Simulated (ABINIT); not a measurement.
# Quasiparticle gap of PbI2 (P-3m1) in ABINIT

Wanted: ground state, empty states, screening and self-energy for PbI2 (P-3m1).

Program: ABINIT 10.8.3. Level of theory: PBE and many-body steps on it, plane waves. Results are calculated unless marked as measured.

This is a report of a sequence of runs, with most program output left out.

**1. The structure**

Symmetry: P-3m1, No. 164, trigonal system. Conventional cell: a = 4.555 Å, b = 4.555 Å, c = 6.977 Å, α = 90.00°, β = 90.00°, γ = 120.00°. Nearest to Pb lie 6 I at 3.21 Å. I has 3 Pb at 3.21 Å nearest. Farther neighbours and most contacts between anions are not listed.

The cell and positions come from the Crystallography Open Database and are kept as given unless a step says otherwise. Spin-orbit coupling is left out unless a step names it.

**2. Ground state**

This step: ABINIT 10.8.3; DFT, PBE, plane waves, norm-conserving pseudopotentials.

The ground-state density comes first.

Contents of run.abi:

```
acell 3*1.0 Angstrom
rprim 
  4.554999999978 0.000000000005 0.000000000000
  -2.277499999993 3.944745714217 0.000000000000
  0.000000000000 0.000000000000 6.977000000000
ntypat 2
znucl 82 53
natom 3
typat 1 2 2
xred 
  0.000000000000 0.000000000000 0.000000000000
  0.333333333333 0.666666666667 0.265000000000
  0.666666666667 0.333333333333 0.735000000000
pp_dirpath "pseudos"
pseudos "Pb.upf, I.upf"
ecut 34
ngkpt 6 6 4
nshiftk 1
shiftk 0 0 0
kptopt 1
chksymbreak 0
nband 41
occopt 1
tolvrs 1e-10
nstep 60
prtwf 0
optforces 0
optstress 0
indata_prefix "in"
outdata_prefix "out"
tmpdata_prefix "tmp"
```

On the command line:

```sh
> OMP_NUM_THREADS=1 mpirun -n 8 abinit run.abi > log
```

The job ended after 55 s (8 MPI ranks of Arm Neoverse V2, shared host; peak memory 0.99 GiB; 7.4 min of CPU time).

Numbers from this step:

```
total energy               : -22718.9286 eV
gap                        : 2.233 eV
k of the valence top       : 0, 0, 0.5
k of the conduction bottom : 0, 0, 0.5
least direct gap           : 2.233 eV
```

The gap is direct, at (0.000, 0.000, 0.500).

**3. Bands along the symmetry lines**

Levels along a band path, at the cheap level, show where the edges lie and whether the meshes to come will hold them.

Contents of run.abi:

```
acell 3*1.0 Angstrom
rprim 
  4.554999999978 0.000000000005 0.000000000000
  -2.277499999993 3.944745714217 0.000000000000
  0.000000000000 0.000000000000 6.977000000000
ntypat 2
znucl 82 53
natom 3
typat 1 2 2
xred 
  0.000000000000 0.000000000000 0.000000000000
  0.333333333333 0.666666666667 0.265000000000
  0.666666666667 0.333333333333 0.735000000000
pp_dirpath "pseudos"
pseudos "Pb.upf, I.upf"
ecut 34
iscf -2
irdden 1
kptopt 0
nkpt 75
kpt 
  0.00000000 0.00000000 0.00000000
  0.06250000 0.00000000 0.00000000
  0.12500000 0.00000000 0.00000000
  0.18750000 0.00000000 0.00000000
  0.25000000 0.00000000 0.00000000
  0.31250000 0.00000000 0.00000000
  0.37500000 0.00000000 0.00000000
  0.43750000 0.00000000 0.00000000
  0.50000000 0.00000000 0.00000000
  0.47916667 0.04166667 0.00000000
  0.45833333 0.08333333 0.00000000
  0.43750000 0.12500000 0.00000000
  0.41666666 0.16666666 0.00000000
  0.39583333 0.20833333 0.00000000
  0.37500000 0.25000000 0.00000000
  0.35416666 0.29166666 0.00000000
  0.33333333 0.33333333 0.00000000
  0.29166666 0.29166666 0.00000000
  0.25000000 0.25000000 0.00000000
  0.20833333 0.20833333 0.00000000
  0.16666666 0.16666666 0.00000000
  0.12500000 0.12500000 0.00000000
  0.08333333 0.08333333 0.00000000
  0.04166667 0.04166667 0.00000000
  0.00000000 0.00000000 0.00000000
  0.00000000 0.00000000 0.06250000
  0.00000000 0.00000000 0.12500000
  0.00000000 0.00000000 0.18750000
  0.00000000 0.00000000 0.25000000
  0.00000000 0.00000000 0.31250000
  0.00000000 0.00000000 0.37500000
  0.00000000 0.00000000 0.43750000
  0.00000000 0.00000000 0.50000000
  0.06250000 0.00000000 0.50000000
  0.12500000 0.00000000 0.50000000
  0.18750000 0.00000000 0.50000000
  0.25000000 0.00000000 0.50000000
  0.31250000 0.00000000 0.50000000
  0.37500000 0.00000000 0.50000000
  0.43750000 0.00000000 0.50000000
  0.50000000 0.00000000 0.50000000
  0.47916667 0.04166667 0.50000000
  0.45833333 0.08333333 0.50000000
  0.43750000 0.12500000 0.50000000
  0.41666666 0.16666666 0.50000000
  0.39583333 0.20833333 0.50000000
  0.37500000 0.25000000 0.50000000
  0.35416666 0.29166666 0.50000000
  0.33333333 0.33333333 0.50000000
  0.29166666 0.29166666 0.50000000
  0.25000000 0.25000000 0.50000000
  0.20833333 0.20833333 0.50000000
  0.16666666 0.16666666 0.50000000
  0.12500000 0.12500000 0.50000000
  0.08333333 0.08333333 0.50000000
  0.04166667 0.04166667 0.50000000
  0.00000000 0.00000000 0.50000000
  0.50000000 0.00000000 0.50000000
  0.50000000 0.00000000 0.43750000
  0.50000000 0.00000000 0.37500000
  0.50000000 0.00000000 0.31250000
  0.50000000 0.00000000 0.25000000
  0.50000000 0.00000000 0.18750000
  0.50000000 0.00000000 0.12500000
  0.50000000 0.00000000 0.06250000
  0.50000000 -0.00000000 0.00000000
  0.33333333 0.33333333 0.50000000
  0.33333333 0.33333333 0.43750000
  0.33333333 0.33333333 0.37500000
  0.33333333 0.33333333 0.31250000
  0.33333333 0.33333333 0.25000000
  0.33333333 0.33333333 0.18750000
  0.33333333 0.33333333 0.12500000
  0.33333333 0.33333333 0.06250000
  0.33333333 0.33333333 0.00000000
istwfk *1
nband 43
nbdbuf 2
tolwfr 1e-08
nstep 40
prtwf 0
prtvol 0
indata_prefix "in"
outdata_prefix "out"
tmpdata_prefix "tmp"
```

Elapsed: 67 s, on 8 MPI ranks; peak memory 0.99 GiB; 8.9 min of CPU time.

This step gave:

```
gap                        : 2.233 eV
k of the valence top       : 0, 0, 0.5
k of the conduction bottom : 0, 0, 0.5
least direct gap           : 2.233 eV
```

The gap is 2.233 eV, as in the run before at this level.

The electronic bands at the labelled points (eV, zero at the top of the highest filled band):

| point | band 33 | band 34 | band 35 | band 36 | band 37 | band 38 | band 39 | band 40 |
| --- | --- | --- | --- | --- | --- | --- | --- | --- |
| Γ | -1.02 | -0.93 | -0.93 | -0.71 | 2.48 | 3.38 | 3.38 | 6.42 |
| halfway | -1.71 | -0.76 | -0.73 | -0.23 | 2.85 | 3.65 | 3.75 | 5.90 |
| M | -2.09 | -1.56 | -0.78 | -0.38 | 2.89 | 3.72 | 4.76 | 5.13 |
| halfway | -2.29 | -1.50 | -1.30 | -0.50 | 3.61 | 3.98 | 4.69 | 5.60 |
| K | -2.31 | -1.61 | -1.61 | -0.69 | 4.32 | 4.32 | 4.60 | 6.47 |
| halfway | -1.38 | -1.31 | -0.73 | -0.27 | 3.35 | 3.54 | 3.87 | 6.18 |
| Γ | -1.02 | -0.93 | -0.93 | -0.71 | 2.48 | 3.38 | 3.38 | 6.42 |
| halfway | -1.11 | -0.82 | -0.82 | -0.27 | 2.36 | 3.28 | 3.28 | 6.56 |
| A | -1.16 | -0.76 | -0.76 | 0.00 | 2.23 | 3.19 | 3.19 | 6.47 |
| halfway | -1.54 | -1.35 | -0.97 | -0.44 | 3.17 | 3.79 | 4.03 | 6.12 |
| L | -1.73 | -1.34 | -1.14 | -0.66 | 3.25 | 3.77 | 4.17 | 5.85 |
| halfway | -2.20 | -0.93 | -0.85 | -0.39 | 3.39 | 3.70 | 3.99 | 6.40 |
| H | -2.66 | -0.77 | -0.77 | -0.08 | 3.39 | 3.39 | 4.19 | 7.10 |
| halfway | -1.77 | -1.18 | -1.07 | -0.21 | 3.19 | 3.89 | 4.07 | 6.21 |
| A | -1.16 | -0.76 | -0.76 | 0.00 | 2.23 | 3.19 | 3.19 | 6.47 |
| jump to L | -1.73 | -1.34 | -1.14 | -0.66 | 3.25 | 3.77 | 4.17 | 5.85 |
| halfway | -2.00 | -1.13 | -0.95 | -0.73 | 3.12 | 3.94 | 4.19 | 5.47 |
| M | -2.09 | -1.56 | -0.78 | -0.38 | 2.89 | 3.72 | 4.76 | 5.13 |
| jump to H | -2.66 | -0.77 | -0.77 | -0.08 | 3.39 | 3.39 | 4.19 | 7.10 |
| halfway | -2.51 | -1.16 | -1.16 | -0.37 | 3.84 | 3.84 | 4.40 | 6.70 |
| K | -2.31 | -1.61 | -1.61 | -0.69 | 4.32 | 4.32 | 4.60 | 6.47 |

**4. Empty states on the mesh, 3×3×2 mesh, 129 bands**

The sums over transitions need many empty states on a uniform mesh; this step solves for them.

Contents of run.abi:

```
acell 3*1.0 Angstrom
rprim 
  4.554999999978 0.000000000005 0.000000000000
  -2.277499999993 3.944745714217 0.000000000000
  0.000000000000 0.000000000000 6.977000000000
ntypat 2
znucl 82 53
natom 3
typat 1 2 2
xred 
  0.000000000000 0.000000000000 0.000000000000
  0.333333333333 0.666666666667 0.265000000000
  0.666666666667 0.333333333333 0.735000000000
pp_dirpath "pseudos"
pseudos "Pb.upf, I.upf"
ecut 34
ngkpt 3 3 2
nshiftk 1
shiftk 0 0 0
kptopt 1
chksymbreak 0
iscf -2
irdden 1
istwfk *1
nband 129
nbdbuf 10
tolwfr 1e-09
nstep 60
prtvol 0
indata_prefix "in"
outdata_prefix "out"
tmpdata_prefix "tmp"
```

Wall time 42 s (8 MPI ranks); peak memory 0.74 GiB; 5.6 min of CPU time.

This step gave:

```
gap                                                           : 2.233 eV
k of the valence top                                          : 0, 0, 0.5
k of the conduction bottom                                    : 0, 0, 0.5
least direct gap                                              : 2.233 eV
k points computed                                             : 6
lowest point of the top converged band, above the valence top : 37.68 eV
```

On this mesh the gap is 2.233 eV.

**5. Screening, 3×3×2 mesh, 119 bands, screening to 106.1 eV**

The RPA dielectric matrix is built and inverted for each q.

This step: RPA screening on PBE, plane waves, norm-conserving pseudopotentials.

run.abi: that of step 4 with these lines changed.

```diff
@@ -21,10 +21,11 @@
 chksymbreak 0
-iscf -2
-irdden 1
 istwfk *1
-nband 129
-nbdbuf 10
-tolwfr 1e-09
-nstep 60
-prtvol 0
+occopt 1
+irdwfk 1
+optdriver 3
+nband 119
+ecuteps 3.9
+inclvkb 2
+awtr 1
+symchi 1
 indata_prefix "in"
```

Wall time 32 s (8 MPI ranks); peak memory 2.1 GiB; 4.2 min of CPU time.

Numbers from this step:

```yaml
eps_infinity_with_local_fields_on_this_mesh_along_the_program_s_q_direction: 6.077
the_same_without_local_fields: 7.529
plasma_frequency: 28.14 eV
plane_waves_in_the_screening_matrix: 299
```

Local fields lower ε∞ by 19 %. On a Γ-centred mesh this coarse the value itself is usually too large, while a short band sum pulls it down.

**6. Self-energy, 3×3×2 mesh, 119 bands, screening to 106.1 eV**

The self-energy is evaluated for the states that the input lists, and the levels follow from it, in one-shot runs by the linearised quasiparticle equation.

This step: G0W0 on PBE, plane waves, norm-conserving pseudopotentials.

run.abi: that of step 5 with these lines changed.

```diff
@@ -24,8 +24,17 @@
 irdwfk 1
-optdriver 3
+optdriver 4
 nband 119
+gwcalctyp 0
+ecutsigx 34
+symsigma 1
+nkptgw 2
+kptgw 
+  0.0000000000 0.0000000000 0.5000000000
+  0.0000000000 0.0000000000 0.0000000000
+bdgw 
+  34 39
+  34 39
 ecuteps 3.9
-inclvkb 2
-awtr 1
-symchi 1
+irdscr 1
+ppmodel 1
 indata_prefix "in"
```

Run time: 8.1 s. Hardware: 8 MPI ranks; peak memory 1.7 GiB; 64 s of CPU time.

This step gave:

```
G0W0 gap on the points computed              : 2.988 eV
starting gap on the mesh                     : 2.233 eV
k of the valence top                         : 0, 0, 0.5
k of the conduction bottom                   : 0, 0, 0.5
Z at the valence top                         : 0.805
Z at the conduction bottom                   : 0.827
least direct G0W0 gap on the computed points : 2.988 eV
```

The gap on the mesh goes from 2.23 eV to 2.99 eV, a correction of +0.76 eV.

Limits: finite bands, cutoff and mesh; no spin-orbit coupling; coarse k mesh. v1 is the top filled band, c1 the lowest empty one. The levels before and after the correction (eV, zero at the valence-band top of each column):

|  | conduction bottom | valence top |
| --- | --- | --- |
| Kohn-Sham | 2.23 | 0.00 |
| G0W0 | 2.99 | 0.00 |

|  | level | energy (eV) |
| --- | --- | --- |
| Kohn-Sham | (0 0 0.5) v3-v2 | -0.757 |
| Kohn-Sham | (0 0 0.5) v1 | 0.000 |
| Kohn-Sham | (0 0 0.5) c1 | 2.233 |
| Kohn-Sham | (0 0 0.5) c2-c3 | 3.194 |
| G0W0 | (0 0 0.5) v3-v2 | -0.952 |
| G0W0 | (0 0 0.5) v1 | 0.000 |
| G0W0 | (0 0 0.5) c1 | 2.988 |
| G0W0 | (0 0 0.5) c2-c3 | 4.130 |

**7. Where the time went**

Times are wall times on 8 MPI ranks of Arm Neoverse V2, shared host, good to a factor of about two.

| step | time | share | memory (GiB) |
| --- | --- | --- | --- |
| ground state | 55 s | 27 % | 0.99 |
| bands along the symmetry lines | 67 s | 33 % | 0.99 |
| empty states on the mesh | 42 s | 21 % | 0.74 |
| screening | 32 s | 16 % | 2.1 |
| self-energy | 8.1 s | 4 % | 1.7 |

**8. What came out**

```json
{"PBE gap": "2.23 eV, direct", "G0W0 gap on the mesh": "2.99 eV", "GW settings": "3×3×2 mesh, 119 bands, screening to 106.1 eV, Godby-Needs plasmon pole", "known limits": "not at the basis limit; no spin-orbit coupling; coarse k mesh"}
```

In words: G0W0 moves the gap on the mesh from 2.23 eV to 2.99 eV (+0.76 eV), with Z of 0.81 and 0.83 at the edges. Local fields lower the RPA ε∞ on this mesh from 7.53 to 6.08; a Γ-centred mesh this coarse tends to raise both, most where the direct gap is narrow, while a short band sum lowers them. Only 2 of the mesh's irreducible points were corrected, so a valley elsewhere could overtake. Bands and cutoff are finite, so the gap is not at the basis limit. The miss can reach some tenths of an eV and take either sign; the mesh is an error of its own. In the G0W0 run levels were corrected at 2 k points alone, so a gap called «on the mesh» is the least over those, and an edge elsewhere would be missed. The 3×3×2 mesh is coarse for this cell, which bears on the long-range parts of exchange and screening. Where an edge is built on 6p states of lead, bismuth or thallium, scalar-relativistic gaps usually stand too wide, by a few tenths to over one eV. The many-body steps are scalar-relativistic: spin-orbit coupling is not in them.

[Paths, hosts, dates, memory and timing lines, banners, echoed tables and standing remarks are left out of the program output.]

[Logs are printed without paths, hosts, clocks, repeated set-up lines and the standing remarks that a program may print on its own settings, such as how far it seeks lower states.]

[Runs of the session that timed out or met a known fault of the program may be left out.]

[Hosts, paths, dates, database ids (printed as entryN), source tags and the programs' standing remarks are cut or masked in the printed files.]

[G0W0 gaps are taken among the corrected bands and points alone; a level outside them can change the order at an edge.]

[Where the unnamed code stands beside ABINIT at settings called matched, ABINIT's density can come from a denser mesh and the files from another edition; pairs whose starting gaps differed by over 0.03 eV were left out, so agreement reads better than it is.]
